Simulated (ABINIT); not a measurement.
# RbPbCl3 (Pm-3m): changed settings of a GW run in ABINIT, part 2 of 3

What do changed inputs do to GW on RbPbCl3 (Pm-3m)?

ABINIT 10.8.3; LDA and many-body steps on it, plane waves. Known limits of the many-body steps: not at the basis limit; exchange with frozen shells missing; no spin-orbit coupling; coarse k mesh.

So far. Step 4 (Broadening of the poles): Against G0W0 in ABINIT (2×2×2 mesh, 85 bands, screening to 87.1 eV, Godby-Needs plasmon pole), the gap moves by +0.000 eV. Step 5 (No symmetry in the self-energy): Against G0W0 in ABINIT (2×2×2 mesh, 85 bands, screening to 87.1 eV, Godby-Needs plasmon pole), the gap moves by +0.000 eV.

## (6) Smaller part of the screening matrix

Level of this step: G0W0 on LDA, plane waves, norm-conserving pseudopotentials (ABINIT).

run.abi reads:

```
acell 3*1.0 Angstrom
rprim 
  5.723076000000 0.000000000000 0.000000000000
  0.000000000000 5.723076000000 0.000000000000
  0.000000000000 0.000000000000 5.723076000000
ntypat 3
znucl 37 82 17
natom 5
typat 1 2 3 3 3
xred 
  0.500000000000 0.500000000000 0.500000000000
  -0.000000000000 -0.000000000000 -0.000000000000
  0.500000000000 -0.000000000000 -0.000000000000
  -0.000000000000 0.500000000000 -0.000000000000
  -0.000000000000 -0.000000000000 0.500000000000
pp_dirpath "pseudos"
pseudos "Rb.upf, Pb.upf, Cl.upf"
ecut 24
ngkpt 2 2 2
nshiftk 1
shiftk 0 0 0
kptopt 1
chksymbreak 0
istwfk *1
occopt 1
irdwfk 1
optdriver 4
nband 85
gwcalctyp 0
ecutsigx 24
symsigma 1
nkptgw 2
kptgw 
  0.5000000000 0.5000000000 0.5000000000
  0.0000000000 0.0000000000 0.0000000000
bdgw 
  19 25
  20 25
ecuteps 0.8
irdscr 1
ppmodel 1
indata_prefix "in"
outdata_prefix "out"
tmpdata_prefix "tmp"
```

The run is started by

```bash
$ OMP_NUM_THREADS=1 mpirun -n 4 abinit run.abi > log
```

The program printed:

```text
.Version 10.8.3 of ABINIT. v10.8.2 released Aug 2026.

 Symmetries : space group Pm -3 m (#221); Bravais cP (primitive cubic)
[... echo of the input left out ...]
== DATASET  1 ==================================================================
-   mpi_nproc: 4, omp_nthreads: 1 (-1 if OMP is not activated)

--- !DatasetInfo
iteration_state: {dtset: 1, }
dimensions: {natom: 5, nkpt: 4, mband: 85, nsppol: 1, nspinor: 1, nspden: 1, mpw: 7123, }
cutoff_energies: {ecut:  24.0, pawecutdg:  -1.0, }
electrons: {nelect:   4.40000000E+01, charge:   0.00000000E+00, occopt:   1.00000000E+00, tsmear:   1.00000000E-02, }

 SIGMA: Calculation of the GW corrections

 Based on a program developped by R.W. Godby, V. Olevano, G. Onida, and L. Reining.
 Incorporated in ABINIT by V. Olevano, G.-M. Rignanese, and M. Torrent.
.Using double precision arithmetic ; gwpc =  8

[... cell and pseudopotentials left out ...]
--------------------------------------------------------------------------------

 ==== K-mesh for the wavefunctions ====
 Number of points in the irreducible wedge :     4
[... list of points left out ...]
 Together with 48 symmetry operations and time-reversal symmetry
 yields     8 points in the full Brillouin Zone.

 ==== Q-mesh for screening function ====
 Number of points in the irreducible wedge :     4
[... list of points left out ...]
 Together with 48 symmetry operations and time-reversal symmetry
 yields     8 points in the full Brillouin Zone.

 vcoul_init : cutoff-mode = AUXILIARY_FUNCTION
 q-points for optical limit:   1
     1)      0.000010    0.000020    0.000030
 setmesh: FFT mesh size selected  =    48x   48x   48
          total number of points  =       110592

 Number of electrons calculated from density =   44.0000; Expected =   44.0000
[...]
number of omega for Sigma on real axis              0
 max omega for Sigma on real axis  [eV]           0.00
 zcut for avoiding poles [eV]                     0.10

 EPSILON^-1 parameters (SCR file):
 dimension of the eps^-1 matrix on file            341
 dimension of the eps^-1 matrix used                33
 number of plane-waves for wavefunctions          7123
 number of bands                                    85
 number of q-points in IBZ                           4
 number of frequencies                               2
 number of real frequencies                          1
 number of imag frequencies                          1

 matrix elements of self-energy operator (all in [eV])

 Perturbative Calculation

--- !SelfEnergy_ee
iteration_state: {dtset: 1, }
kpoint     : [   0.500,    0.500,    0.500, ]
spin       : 1
KS_gap     :    2.013
QP_gap     :    3.379
Delta_QP_KS:    1.366
data: !SigmaeeData |
     Band     E0 <VxcDFT>   SigX SigC(E0)      Z dSigC/dE  Sig(E)    E-E0       E
       19  -1.514 -14.025 -18.362   2.936   0.809  -0.235 -15.159  -1.134  -2.647
       20  -1.514 -14.025 -18.362   2.936   0.809  -0.235 -15.159  -1.134  -2.647
       21  -1.514 -14.025 -18.362   2.936   0.809  -0.235 -15.159  -1.134  -2.647
[...]
--- !SelfEnergy_ee
iteration_state: {dtset: 1, }
kpoint     : [   0.000,    0.000,    0.000, ]
spin       : 1
KS_gap     :    4.912
QP_gap     :    6.911
Delta_QP_KS:    1.999
data: !SigmaeeData |
     Band     E0 <VxcDFT>   SigX SigC(E0)      Z dSigC/dE  Sig(E)    E-E0       E
[...]
24   5.142  -6.575  -2.425  -2.901   0.847  -0.181  -5.518   1.057   6.199
       25   5.142  -6.575  -2.425  -2.901   0.847  -0.181  -5.518   1.057   6.199

== END DATASET(S) ==============================================================
================================================================================

 -outvars: echo values of variables after computation  --------
           etotal      0.0000000000E+00
            nband          85
             nkpt           4
          spgroup         221
 [... the other variables as echoed above ...]

 Calculation completed.
```

Wall time 3.7 s (4 MPI ranks of Arm Neoverse V2, shared host); peak memory 0.78 GiB; 14 s of CPU time.

This step gave:

```yaml
g0w0_gap_on_the_points_computed: 3.379 eV
starting_gap_on_the_mesh: 2.013 eV
k_of_the_valence_top: 0.5, 0.5, 0.5
k_of_the_conduction_bottom: 0.5, 0.5, 0.5
z_at_the_valence_top: 0.823
z_at_the_conduction_bottom: 0.829
least_direct_g0w0_gap_on_the_computed_points: 3.379 eV
```

## (7) Scissors in G

run.abi: that of step 6 with these lines changed.

```diff
@@ -38,5 +38,6 @@
   20 25
-ecuteps 0.8
+ecuteps 3.2
 irdscr 1
 ppmodel 1
+mbpt_sciss 1.0 eV
 indata_prefix "in"
```

The program printed:

```text
.Version 10.8.3 of ABINIT. v10.8.2 released Aug 2026.

 Symmetries : space group Pm -3 m (#221); Bravais cP (primitive cubic)
[... echo of the input left out ...]
== DATASET  1 ==================================================================
-   mpi_nproc: 4, omp_nthreads: 1 (-1 if OMP is not activated)

--- !DatasetInfo
iteration_state: {dtset: 1, }
dimensions: {natom: 5, nkpt: 4, mband: 85, nsppol: 1, nspinor: 1, nspden: 1, mpw: 7123, }
cutoff_energies: {ecut:  24.0, pawecutdg:  -1.0, }
electrons: {nelect:   4.40000000E+01, charge:   0.00000000E+00, occopt:   1.00000000E+00, tsmear:   1.00000000E-02, }

 SIGMA: Calculation of the GW corrections

 Based on a program developped by R.W. Godby, V. Olevano, G. Onida, and L. Reining.
 Incorporated in ABINIT by V. Olevano, G.-M. Rignanese, and M. Torrent.
.Using double precision arithmetic ; gwpc =  8

[... cell and pseudopotentials left out ...]
--------------------------------------------------------------------------------

 ==== K-mesh for the wavefunctions ====
 Number of points in the irreducible wedge :     4
[... list of points left out ...]
 Together with 48 symmetry operations and time-reversal symmetry
 yields     8 points in the full Brillouin Zone.

 ==== Q-mesh for screening function ====
 Number of points in the irreducible wedge :     4
[... list of points left out ...]
 Together with 48 symmetry operations and time-reversal symmetry
 yields     8 points in the full Brillouin Zone.

 vcoul_init : cutoff-mode = AUXILIARY_FUNCTION
 q-points for optical limit:   1
     1)      0.000010    0.000020    0.000030
 setmesh: FFT mesh size selected  =    48x   48x   48
          total number of points  =       110592

 Number of electrons calculated from density =   44.0000; Expected =   44.0000
[...]
max omega for Sigma on real axis  [eV]           0.00
 zcut for avoiding poles [eV]                     0.10
 scissor energy [eV]                              1.00

 EPSILON^-1 parameters (SCR file):
 dimension of the eps^-1 matrix on file            341
 dimension of the eps^-1 matrix used               341
 number of plane-waves for wavefunctions          7123
 number of bands                                    85
 number of q-points in IBZ                           4
 number of frequencies                               2
 number of real frequencies                          1
 number of imag frequencies                          1

 matrix elements of self-energy operator (all in [eV])

 Perturbative Calculation

--- !SelfEnergy_ee
iteration_state: {dtset: 1, }
kpoint     : [   0.500,    0.500,    0.500, ]
spin       : 1
KS_gap     :    2.013
QP_gap     :    3.578
Delta_QP_KS:    1.565
data: !SigmaeeData |
     Band     E0 <VxcDFT>   SigX SigC(E0)      Z dSigC/dE  Sig(E)    E-E0       E
       19  -1.514 -14.025 -18.362   3.429   0.769  -0.301 -14.723  -0.697  -2.211
       20  -1.514 -14.025 -18.362   3.429   0.769  -0.301 -14.723  -0.697  -2.211
       21  -1.514 -14.025 -18.362   3.429   0.769  -0.301 -14.723  -0.698  -2.211
[...]
--- !SelfEnergy_ee
iteration_state: {dtset: 1, }
kpoint     : [   0.000,    0.000,    0.000, ]
spin       : 1
KS_gap     :    4.912
QP_gap     :    6.705
Delta_QP_KS:    1.793
data: !SigmaeeData |
     Band     E0 <VxcDFT>   SigX SigC(E0)      Z dSigC/dE  Sig(E)    E-E0       E
[...]
24   5.142  -6.575  -2.425  -2.753   0.846  -0.182  -5.240   1.335   6.478
       25   5.142  -6.575  -2.425  -2.753   0.846  -0.182  -5.240   1.335   6.478

== END DATASET(S) ==============================================================
================================================================================

 -outvars: echo values of variables after computation  --------
           etotal      0.0000000000E+00
            nband          85
             nkpt           4
          spgroup         221
 [... the other variables as echoed above ...]

 Calculation completed.
```

It took 8.8 s on 4 MPI ranks; peak memory 0.89 GiB.

Numbers from this step:

```
G0W0 gap on the points computed              : 3.578 eV
starting gap on the mesh                     : 2.013 eV
k of the valence top                         : 0.5, 0.5, 0.5
k of the conduction bottom                   : 0.5, 0.5, 0.5
Z at the valence top                         : 0.789
Z at the conduction bottom                   : 0.818
least direct G0W0 gap on the computed points : 3.578 eV
```

## (8) Fewer bands in the self-energy

run.abi: that of step 7 with these lines changed.

```diff
@@ -27,3 +27,3 @@
 optdriver 4
-nband 85
+nband 32
 gwcalctyp 0
@@ -41,3 +41,2 @@
 ppmodel 1
-mbpt_sciss 1.0 eV
 indata_prefix "in"
```

The program printed:

```text
.Version 10.8.3 of ABINIT. v10.8.2 released Aug 2026.

 Symmetries : space group Pm -3 m (#221); Bravais cP (primitive cubic)
[... echo of the input left out ...]
== DATASET  1 ==================================================================
-   mpi_nproc: 4, omp_nthreads: 1 (-1 if OMP is not activated)

--- !DatasetInfo
iteration_state: {dtset: 1, }
dimensions: {natom: 5, nkpt: 4, mband: 32, nsppol: 1, nspinor: 1, nspden: 1, mpw: 7123, }
cutoff_energies: {ecut:  24.0, pawecutdg:  -1.0, }
electrons: {nelect:   4.40000000E+01, charge:   0.00000000E+00, occopt:   1.00000000E+00, tsmear:   1.00000000E-02, }

 SIGMA: Calculation of the GW corrections

 Based on a program developped by R.W. Godby, V. Olevano, G. Onida, and L. Reining.
 Incorporated in ABINIT by V. Olevano, G.-M. Rignanese, and M. Torrent.
.Using double precision arithmetic ; gwpc =  8

[... cell and pseudopotentials left out ...]
--------------------------------------------------------------------------------

 ==== K-mesh for the wavefunctions ====
 Number of points in the irreducible wedge :     4
[... list of points left out ...]
 Together with 48 symmetry operations and time-reversal symmetry
 yields     8 points in the full Brillouin Zone.

 ==== Q-mesh for screening function ====
 Number of points in the irreducible wedge :     4
[... list of points left out ...]
 Together with 48 symmetry operations and time-reversal symmetry
 yields     8 points in the full Brillouin Zone.

 vcoul_init : cutoff-mode = AUXILIARY_FUNCTION
 q-points for optical limit:   1
     1)      0.000010    0.000020    0.000030
 setmesh: FFT mesh size selected  =    48x   48x   48
          total number of points  =       110592

 Number of electrons calculated from density =   44.0000; Expected =   44.0000
[...]
number of omega for Sigma on real axis              0
 max omega for Sigma on real axis  [eV]           0.00
 zcut for avoiding poles [eV]                     0.10

 EPSILON^-1 parameters (SCR file):
 dimension of the eps^-1 matrix on file            341
 dimension of the eps^-1 matrix used               341
 number of plane-waves for wavefunctions          7123
 number of bands                                    85
 number of q-points in IBZ                           4
 number of frequencies                               2
 number of real frequencies                          1
 number of imag frequencies                          1

 matrix elements of self-energy operator (all in [eV])

 Perturbative Calculation

--- !SelfEnergy_ee
iteration_state: {dtset: 1, }
kpoint     : [   0.500,    0.500,    0.500, ]
spin       : 1
KS_gap     :    2.013
QP_gap     :    3.309
Delta_QP_KS:    1.296
data: !SigmaeeData |
     Band     E0 <VxcDFT>   SigX SigC(E0)      Z dSigC/dE  Sig(E)    E-E0       E
       19  -1.514 -14.025 -18.362   4.457   0.784  -0.276 -13.931   0.094  -1.419
       20  -1.514 -14.025 -18.362   4.457   0.784  -0.276 -13.931   0.094  -1.419
       21  -1.514 -14.025 -18.362   4.457   0.784  -0.276 -13.931   0.094  -1.419
[...]
--- !SelfEnergy_ee
iteration_state: {dtset: 1, }
kpoint     : [   0.000,    0.000,    0.000, ]
spin       : 1
KS_gap     :    4.912
QP_gap     :    6.319
Delta_QP_KS:    1.407
data: !SigmaeeData |
     Band     E0 <VxcDFT>   SigX SigC(E0)      Z dSigC/dE  Sig(E)    E-E0       E
[...]
24   5.142  -6.575  -2.425  -1.817   0.872  -0.147  -4.541   2.034   7.176
       25   5.142  -6.575  -2.425  -1.817   0.872  -0.147  -4.541   2.034   7.176

== END DATASET(S) ==============================================================
================================================================================

 -outvars: echo values of variables after computation  --------
           etotal      0.0000000000E+00
            nband          32
             nkpt           4
          spgroup         221
 [... the other variables as echoed above ...]

 Calculation completed.
```

Wall time 5.4 s (4 MPI ranks); peak memory 0.87 GiB; 21 s of CPU time.

This step gave:

```
G0W0 gap on the points computed              : 3.309 eV
starting gap on the mesh                     : 2.013 eV
k of the valence top                         : 0.5, 0.5, 0.5
k of the conduction bottom                   : 0.5, 0.5, 0.5
Z at the valence top                         : 0.805
Z at the conduction bottom                   : 0.834
least direct G0W0 gap on the computed points : 3.309 eV
```

## (9) Contour deformation on a plasmon-pole file

run.abi: that of step 8 with these lines changed.

```diff
@@ -27,4 +27,4 @@
 optdriver 4
-nband 32
-gwcalctyp 0
+nband 85
+gwcalctyp 2
 ecutsigx 24
@@ -40,3 +40,2 @@
 irdscr 1
-ppmodel 1
 indata_prefix "in"
```

The program printed:

```text
.Version 10.8.3 of ABINIT. v10.8.2 released Aug 2026.

 Symmetries : space group Pm -3 m (#221); Bravais cP (primitive cubic)
================================================================================
 Values of the parameters that define the memory need of the present run
     intxc =       0    ionmov =       0      iscf =       7    lmnmax =       6
     lnmax =       6     mgfft =      48  mpssoang =       3    mqgrid =    3001
     natom =       5  nloc_mem =       1    nspden =       1   nspinor =       1
    nsppol =       1      nsym =      48    n1xccc =    2501    ntypat =       3
    occopt =       1   xclevel =       1
-    mband =          85        mffmem =           1         mkmem =           1
       mpw =        7123          nfft =      110592          nkpt =           4
================================================================================
  Rough estimation (10% accuracy) of disk space for files :
================================================================================

--------------------------------------------------------------------------------
------------- Echo of variables that govern the present computation ------------
--------------------------------------------------------------------------------
 -outvars: echo values of preprocessed input variables --------
            acell      1.8897261259E+00  1.8897261259E+00  1.8897261259E+00 Bohr

             bdgw          19      25      20      25
      chksymbreak           0
             ecut      2.40000000E+01 Hartree
          ecuteps      3.20000000E+00 Hartree
         ecutsigx      2.40000000E+01 Hartree
          ecutwfn      2.40000000E+01 Hartree
-          fftalg         312
        gwcalctyp           2
           irdscr           1
[...]
setmesh: FFT mesh size selected  =    48x   48x   48
          total number of points  =       110592

 Number of electrons calculated from density =   44.0000; Expected =   44.0000
 average of density, n =  0.034783
 r_s =    1.9004
 omega_plasma =   17.9903 [eV]

 === KS Band Gaps ===
  >>>> For spin  1
   Minimum direct gap =   2.0128 [eV], located at k-point      :   0.5000  0.5000  0.5000
   Fundamental gap    =   2.0128 [eV], Top of valence bands at :   0.5000  0.5000  0.5000
                                       Bottom of conduction at :   0.5000  0.5000  0.5000
 SIGMA fundamental parameters:
 CONTOUR DEFORMATION
 number of plane-waves for SigmaX                 7123
 number of plane-waves for SigmaC and W            341
 number of plane-waves for wavefunctions          7123
 number of bands                                    85
 number of independent spin polarizations            1
 number of spinorial components                      1
 number of k-points in IBZ                           4
 number of q-points in IBZ                           4
 number of symmetry operations                      48
 number of k-points in BZ                            8
 number of q-points in BZ                            8
 number of frequencies for dSigma/dE                 9
 frequency step for dSigma/dE [eV]                0.25
 number of omega for Sigma on real axis              0
 max omega for Sigma on real axis  [eV]           0.00
 zcut for avoiding poles [eV]                     0.10

 EPSILON^-1 parameters (SCR file):
 dimension of the eps^-1 matrix on file            341
 dimension of the eps^-1 matrix used               341
 number of plane-waves for wavefunctions          7123
 number of bands                                    85
 number of q-points in IBZ                           4
 number of frequencies                               2
 number of real frequencies                          1
 number of imag frequencies                          1

 matrix elements of self-energy operator (all in [eV])

 Perturbative Calculation

--- !ERROR
message: |
    Fatal error

--- !ERROR
message: |
    Fatal error

--- from the log ---
Fatal error
```

The job ended after 3.4 s (4 MPI ranks; peak memory 0.79 GiB).

The run stopped with an error after 3.4 s.

The fault put into this input: contour deformation on a plasmon-pole file.

(Part 2 of 3 ends here.)

[Paths, hosts, dates, memory and timing lines, banners, echoed tables and standing remarks are left out of the program output.]

[Logs are printed without paths, hosts, clocks, repeated set-up lines and the standing remarks that a program may print on its own settings, such as how far it seeks lower states.]

[Runs of the session that timed out or met a known fault of the program may be left out.]

[Hosts, paths, dates, database ids (printed as entryN), source tags and the programs' standing remarks are cut or masked in the printed files.]

[G0W0 gaps are taken among the corrected bands and points alone; a level outside them can change the order at an edge.]

[Where the unnamed code stands beside ABINIT at settings called matched, ABINIT's density can come from a denser mesh and the files from another edition; pairs whose starting gaps differed by over 0.03 eV were left out, so agreement reads better than it is.]
